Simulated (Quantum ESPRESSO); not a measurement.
## PtSe2 (Sudovikovite): potentials for phonons

Wanted: the same phonon run on PtSe2 (Sudovikovite) at several levels.

Main program and level: Quantum ESPRESSO 7.5; DFT LDA, scalar-relativistic, plane waves, JTH PAW pseudopotentials.

The database entry behind the starting cell has ideal inner coordinates that were not refined, so it need not match the best structure at ambient conditions.

### Step 1. Starting point

The structure is trigonal, space group P-3m1 (No. 164). The conventional cell has a = 3.724 Å, b = 3.724 Å, c = 5.062 Å, α = 90.00°, β = 90.00°, γ = 120.00°. Pt has 6 Se at 2.49 Å nearest. Se has 3 Pt at 2.49 Å nearest. Farther neighbours and most contacts between anions are not listed.

### Step 2. A probe with smearing

A cheap run with smearing and empty bands tells whether the crystal has a gap, which decides between fixed occupations and smearing later on.

Contents of probe.in:

```
&control
   calculation = 'scf'
   prefix = 'x'
   outdir = './tmp'
   pseudo_dir = './pseudo'
   tprnfor = .true.
   tstress = .true.
   verbosity = 'high'
/
&system
   ibrav = 4
   celldm(1) = 7.03734009
   celldm(3) = 1.35929108
   nat = 3
   ntyp = 2
   ecutwfc = 40.0
   ecutrho = 200.0
   occupations = 'smearing'
   smearing = 'gaussian'
   degauss = 0.01
/
&electrons
   conv_thr = 1.0d-07
   mixing_beta = 0.7
   electron_maxstep = 100
/
ATOMIC_SPECIES
 Pt    195.0840  Pt.upf
 Se     78.9710  Se.upf
ATOMIC_POSITIONS crystal
 Pt     0.000000000   0.000000000   0.000000000
 Se     0.333333330   0.666666670   0.250000000
 Se     0.666666670   0.333333330   0.750000000
K_POINTS automatic
 6 6 4 0 0 0
```

Run with:

```
$ OMP_NUM_THREADS=1 mpirun -n 4 pw.x -nk 4 -in probe.in > probe.out
```

Log:

```text
[banners, grids, parts of the stress and lines that vanish by symmetry left out]
Program PWSCF v.7.5
     file Pt.upf: wavefunction(s)  6S 0S 6P 0P 5D 0D renormalized
     file Se.upf: wavefunction(s)  0S 4P 0P renormalized
[...]
kinetic-energy cutoff     =      40.0000  Ry
     charge density cutoff     =     200.0000  Ry
     scf convergence threshold =      1.0E-07
[...]
Exchange-correlation= SLA PW NOGX NOGC
                           (   1   4   0   0   0   0   0)
[...]
12 Sym. Ops., with inversion, found
[...]
(     0          1          0      )
                  (     0          0          1      )
[...]
(  0.0000000  1.0000000  0.0000000 )
                  (  0.0000000  0.0000000  1.0000000 )
[...]
(    -1         -1          0      )
[...]
(    -1          0          0      )
                  (     0          0          1      )
[...]
( -0.8660254 -0.5000000  0.0000000 )
                  (  0.0000000  0.0000000  1.0000000 )
[...]
number of k points=    24  Gaussian smearing, width (Ry)=  0.0100
[...]
End of self-consistent calculation
[...]
the Fermi energy is     9.6958 ev
!    total energy              =   -1092.75810161 Ry
[...]
convergence has been achieved in   9 iterations
[...]
atom    1 type  1   force =     0.00000000   -0.00000000    0.00000000
     atom    2 type  2   force =     0.00000000   -0.00000000    0.00968478
     atom    3 type  2   force =    -0.00000000   -0.00000000   -0.00968478
[...]
Total force =     0.013696     Total SCF correction =     0.000086
[...]
total   stress  (Ry/bohr**3)                   (kbar)     P=       -1.72
[...]
XML data file, charge density, pseudopotentials, collected wavefunctions

   JOB DONE.
```

Wall time 4.5 s (4 MPI ranks of Arm Neoverse V2, shared host); 18 s of CPU time.

Read from the output:

```yaml
volume_per_atom: 20.27 Å³
pressure: -0.1720 GPa
gap_on_the_k_mesh: 0 eV
```

No gap opens on this mesh, so smearing is kept; the start stands at -0.17 GPa.

### Step 3. Relaxing the cell and atoms

The relaxation runs at a cutoff a fifth above that of the response, since stress converges more slowly with the basis than frequencies do. Forces and stress are brought to rest with tight thresholds.

Contents of relax.in:

```
&control
   calculation = 'vc-relax'
   prefix = 'x'
   outdir = './tmp'
   pseudo_dir = './pseudo'
   tprnfor = .true.
   tstress = .true.
   forc_conv_thr = 2.0d-05
   etot_conv_thr = 1.0d-07
   nstep = 40
/
&system
   ibrav = 4
   celldm(1) = 7.03734009
   celldm(3) = 1.35929108
   nat = 3
   ntyp = 2
   ecutwfc = 48
   ecutrho = 240.0
   occupations = 'smearing'
   smearing = 'mv'
   degauss = 0.02
/
&electrons
   conv_thr = 1.0d-11
   mixing_beta = 0.7
   electron_maxstep = 100
/
&ions
/
&cell
   press_conv_thr = 0.2
/
ATOMIC_SPECIES
 Pt    195.0840  Pt.upf
 Se     78.9710  Se.upf
ATOMIC_POSITIONS crystal
 Pt     0.000000000   0.000000000   0.000000000
 Se     0.333333330   0.666666670   0.250000000
 Se     0.666666670   0.333333330   0.750000000
K_POINTS automatic
 12 12 8 0 0 0
```

Run with:

```
$ OMP_NUM_THREADS=1 mpirun -n 4 pw.x -nk 4 -in relax.in > relax.out
```

Log:

```text
[banners, grids, parts of the stress and lines that vanish by symmetry left out]
[banner, memory and clock lines left out]
Program PWSCF v.7.5

[...]
kinetic-energy cutoff     =      48.0000  Ry
     charge density cutoff     =     240.0000  Ry
     scf convergence threshold =      1.0E-11
[...]
energy convergence thresh.=      1.0E-07
     force convergence thresh. =      2.0E-05
     press convergence thresh. =      2.0E-01
     Exchange-correlation= SLA PW NOGX NOGC
                           (   1   4   0   0   0   0   0)
[...]
12 Sym. Ops., with inversion, found
[...]
number of k points=   131  Marzari-Vanderbilt smearing, width (Ry)=  0.0200
[...]
End of self-consistent calculation
[...]
the Fermi energy is     9.6781 ev
!    total energy              =   -1092.75800250 Ry
[...]
convergence has been achieved in  13 iterations
[...]
atom    1 type  1   force =     0.00000000   -0.00000000    0.00000000
     atom    2 type  2   force =     0.00000000    0.00000000    0.00837605
     atom    3 type  2   force =    -0.00000000    0.00000000   -0.00837605
     Total force =     0.011846     Total SCF correction =     0.000000
[...]
total   stress  (Ry/bohr**3)                   (kbar)     P=       -1.39
[...]
number of bfgs steps    =   0
[...]
CELL_PARAMETERS (alat=  7.03734009)
[...]
ATOMIC_POSITIONS (crystal)
Pt               0.0000000000       -0.0000000000        0.0000000000
Se               0.3333333300        0.6666666700        0.2508756256
Se               0.6666666700        0.3333333300        0.7491243744
[...]
New effective cutoffs (rho, wfc):  240.17   48.16
[...]
End of self-consistent calculation
[...]
the Fermi energy is     9.6824 ev
!    total energy              =   -1092.75819011 Ry
[...]
convergence has been achieved in   9 iterations
[...]
atom    1 type  1   force =     0.00000000    0.00000000    0.00000000
     atom    2 type  2   force =    -0.00000000    0.00000000    0.00683312
     atom    3 type  2   force =     0.00000000    0.00000000   -0.00683312
     Total force =     0.009663     Total SCF correction =     0.000002
[...]
total   stress  (Ry/bohr**3)                   (kbar)     P=       -4.08
[...]
number of bfgs steps    =   1
[...]
WARNING: bfgs curvature condition failed, Theta= 0.901
[...]
CELL_PARAMETERS (alat=  7.03734009)
[...]
ATOMIC_POSITIONS (crystal)
Pt               0.0000000000        0.0000000000        0.0000000000
[...]
New effective cutoffs (rho, wfc):  241.10   48.45
[...]
End of self-consistent calculation
[...]
the Fermi energy is     9.7131 ev
!    total energy              =   -1092.75844736 Ry
[...]
convergence has been achieved in   8 iterations
[...]
atom    1 type  1   force =     0.00000000    0.00000000   -0.00000000
     atom    2 type  2   force =     0.00000000   -0.00000000    0.00542871
     atom    3 type  2   force =    -0.00000000   -0.00000000   -0.00542871
     Total force =     0.007677     Total SCF correction =     0.000001
[...]
total   stress  (Ry/bohr**3)                   (kbar)     P=       -5.96
[...]
number of bfgs steps    =   2
[...]
CELL_PARAMETERS (alat=  7.03734009)
[...]
ATOMIC_POSITIONS (crystal)
[...]
convergence has been achieved in   7 iterations
[...]
Total force =     0.000044     Total SCF correction =     0.000000
[...]
total   stress  (Ry/bohr**3)                   (kbar)     P=        0.14
[...]
number of bfgs steps    =  11
[...]
the Fermi energy is    10.4572 ev
!    total energy              =   -1092.76064340 Ry
[...]
convergence has been achieved in   6 iterations
[...]
Total force =     0.000064     Total SCF correction =     0.000000
[...]
total   stress  (Ry/bohr**3)                   (kbar)     P=        0.11
[...]
number of bfgs steps    =  12
[...]
New effective cutoffs (rho, wfc):  268.42   54.39
[...]
the Fermi energy is    10.4571 ev
!    total energy              =   -1092.76064341 Ry
[...]
convergence has been achieved in   7 iterations
[...]
atom    2 type  2   force =    -0.00000000   -0.00000000    0.00002093
     atom    3 type  2   force =    -0.00000000   -0.00000000   -0.00002093
     Total force =     0.000030     Total SCF correction =     0.000000
[...]
total   stress  (Ry/bohr**3)                   (kbar)     P=        0.06
[...]
number of bfgs steps    =  13
[...]
small trust_radius: resetting bfgs history
[...]
CELL_PARAMETERS (alat=  7.03734009)
[...]
ATOMIC_POSITIONS (crystal)
[...]
New effective cutoffs (rho, wfc):  268.42   54.39
[...]
End of self-consistent calculation
[...]
the Fermi energy is    10.4566 ev
!    total energy              =   -1092.76064341 Ry
[...]
convergence has been achieved in   8 iterations
[...]
atom    1 type  1   force =     0.00000000    0.00000000    0.00000000
     atom    2 type  2   force =    -0.00000000   -0.00000000    0.00000347
     atom    3 type  2   force =     0.00000000    0.00000000   -0.00000347
     Total force =     0.000005     Total SCF correction =     0.000000
[...]
total   stress  (Ry/bohr**3)                   (kbar)     P=        0.01
[...]
bfgs converged in  15 scf cycles and  14 bfgs steps
[...]
End of BFGS Geometry Optimization
     Final enthalpy           =   -1092.7606434148 Ry
     File ./tmp/x.bfgs deleted, as requested
[...]
CELL_PARAMETERS (alat=  7.03734009)
[...]
ATOMIC_POSITIONS (crystal)
[...]
Se               0.3333333300        0.6666666700        0.2657378204
Se               0.6666666700        0.3333333300        0.7342621796
[...]
Final scf calculation at the relaxed structure.
[...]
kinetic-energy cutoff     =      48.0000  Ry
     charge density cutoff     =     240.0000  Ry
     scf convergence threshold =      1.0E-13
[...]
press convergence thresh. =      2.0E-01
     Exchange-correlation= SLA PW NOGX NOGC
                           (   1   4   0   0   0   0   0)
[...]
12 Sym. Ops., with inversion, found
[...]
number of k points=   131  Marzari-Vanderbilt smearing, width (Ry)=  0.0200
[...]
c_bands:  1 eigenvalues not converged
     c_bands:  1 eigenvalues not converged
     c_bands:  1 eigenvalues not converged
     c_bands:  1 eigenvalues not converged
[...]
c_bands:  1 eigenvalues not converged
     c_bands:  5 eigenvalues not converged
[...]
End of self-consistent calculation
[...]
the Fermi energy is    10.4566 ev
!    total energy              =   -1092.76063056 Ry
[...]
convergence has been achieved in  23 iterations
[...]
atom    1 type  1   force =     0.00000000    0.00000000   -0.00000000
     atom    2 type  2   force =     0.00000000    0.00000000    0.00000513
     atom    3 type  2   force =    -0.00000000   -0.00000000   -0.00000513
     Total force =     0.000007     Total SCF correction =     0.000000
[...]
total   stress  (Ry/bohr**3)                   (kbar)     P=        0.06
[...]
XML data file, charge density, pseudopotentials, collected wavefunctions
```

Wall time 4.7 min (4 MPI ranks).

Relaxation path:

| step | energy less that of the first step (eV) | largest force (eV/Å) | pressure (GPa) | volume (Å³) |
| --- | --- | --- | --- | --- |
| 1 | 0.0000 | 0.2154 | -0.14 | 60.80 |
| 2 | -0.0026 | 0.1757 | -0.41 | 60.75 |
| 3 | -0.0061 | 0.1396 | -0.60 | 60.61 |
| 4 | -0.0106 | 0.1057 | -0.71 | 60.35 |
| 5 | -0.0167 | 0.0694 | -0.76 | 59.96 |
| 6 | -0.0243 | 0.0267 | -0.71 | 59.36 |
| 7 | -0.0323 | 0.0284 | -0.47 | 58.48 |
| 8 | -0.0348 | 0.0908 | 0.06 | 57.40 |
| 9 | -0.0353 | 0.0589 | -0.08 | 57.69 |
| 10 | -0.0356 | 0.0412 | -0.07 | 57.73 |
| 11 | -0.0358 | 0.0200 | -0.03 | 57.72 |
| 12 | -0.0359 | 0.0008 | 0.01 | 57.70 |
| 13 | -0.0359 | 0.0012 | 0.01 | 57.69 |
| 14 | -0.0359 | 0.0005 | 0.01 | 57.69 |
| 15 | -0.0359 | 0.0001 | 0.00 | 57.69 |
| 16 | -0.0358 | 0.0001 | 0.01 | 57.69 |

| conventional cell, symmetrised | before | after | change |
| --- | --- | --- | --- |
| a (Å) | 3.724 | 3.744 | +0.5 % |
| b (Å) | 3.724 | 3.744 | +0.5 % |
| c (Å) | 5.062 | 4.752 | -6.1 % |
| volume (Å³/atom) | 20.27 | 19.23 | -5.1 % |

The atoms that moved most (Å, as changes of fractional coordinates times the final cell):

| atom | dx | dy | dz | length |
| --- | --- | --- | --- | --- |
| Se2 | 0.000 | 0.000 | 0.075 | 0.075 |
| Se3 | 0.000 | 0.000 | -0.075 | 0.075 |

The relaxed structure:

```cif
data_structure
_symmetry_space_group_name_H-M 'P 1'
_symmetry_Int_Tables_number 1
_cell_length_a 3.7441
_cell_length_b 3.7441
_cell_length_c 4.7522
_cell_angle_alpha 90.000
_cell_angle_beta 90.000
_cell_angle_gamma 120.000
_cell_volume 57.69
loop_
_atom_site_label
_atom_site_type_symbol
_atom_site_fract_x
_atom_site_fract_y
_atom_site_fract_z
_atom_site_occupancy
Pt1 Pt 0.00000 0.00000 0.00000 1
Se2 Se 0.33333 0.66667 0.26574 1
Se3 Se 0.66667 0.33333 0.73426 1
```

The last row of the table of steps is pw.x's closing run on a basis chosen anew for the final cell, so its energy can jump.

This step gave:

| Quantity | Value |
| --- | --- |
| volume per atom | 19.23 Å³ |
| pressure | 0.005667 GPa |

The volume changes by -5.1 % from the cell with which this run began.

### Step 4. Self-consistent run for the response

Perturbation theory inherits every error of the wavefunctions, so the threshold is set near the limit of the arithmetic. Smearing stays on, as the first look found no gap above 0.3 eV.

Contents of scf.in:

```
&control
   calculation = 'scf'
   prefix = 'x'
   outdir = './tmp'
   pseudo_dir = './pseudo'
   tprnfor = .true.
   tstress = .true.
/
&system
   ibrav = 4
   celldm(1) = 7.07525692
   celldm(3) = 1.26927281
   nat = 3
   ntyp = 2
   ecutwfc = 40.0
   ecutrho = 200.0
   occupations = 'smearing'
   smearing = 'mv'
   degauss = 0.02
/
&electrons
   conv_thr = 1.0d-12
   mixing_beta = 0.7
   electron_maxstep = 100
/
ATOMIC_SPECIES
 Pt    195.0840  Pt.upf
 Se     78.9710  Se.upf
ATOMIC_POSITIONS crystal
 Pt     0.000000000   0.000000000   0.000000000
 Se     0.333333333   0.666666667   0.265737820
 Se     0.666666667   0.333333333   0.734262180
K_POINTS automatic
 12 12 8 0 0 0
```

Run with:

```
$ OMP_NUM_THREADS=1 mpirun -n 4 pw.x -nk 4 -in scf.in > scf.out
```

Log:

```text
[banners, grids, parts of the stress and lines that vanish by symmetry left out]
[banner, memory and clock lines left out]
Program PWSCF v.7.5

[...]
kinetic-energy cutoff     =      40.0000  Ry
     charge density cutoff     =     200.0000  Ry
     scf convergence threshold =      1.0E-12
[...]
Exchange-correlation= SLA PW NOGX NOGC
                           (   1   4   0   0   0   0   0)
[...]
12 Sym. Ops., with inversion, found
[...]
number of k points=   131  Marzari-Vanderbilt smearing, width (Ry)=  0.0200
[...]
End of self-consistent calculation
[...]
the Fermi energy is    10.4569 ev
!    total energy              =   -1092.76050219 Ry
[...]
convergence has been achieved in  13 iterations
[...]
atom    1 type  1   force =     0.00000000   -0.00000000    0.00000000
     atom    2 type  2   force =    -0.00000000   -0.00000000    0.00002715
     atom    3 type  2   force =     0.00000000   -0.00000000   -0.00002715
     Total force =     0.000038     Total SCF correction =     0.000000
[...]
total   stress  (Ry/bohr**3)                   (kbar)     P=       -0.40
[...]
XML data file, charge density, pseudopotentials, collected wavefunctions
```

Wall time 23 s (4 MPI ranks).

This step gave:

- pressure: -0.04 GPa

The cell stands at -0.04 GPa, close enough for phonons.

(Continued in part 2 of 3.)

[Host names and launcher messages were left out of these logs when they were recorded.]

[Logs are printed without paths, hosts, clocks, repeated set-up lines and the standing remarks that a program may print on its own settings, such as how far it seeks lower states.]

[Hosts, paths, dates, database ids (printed as entryN), source tags and the programs' standing remarks are cut or masked in the printed files.]
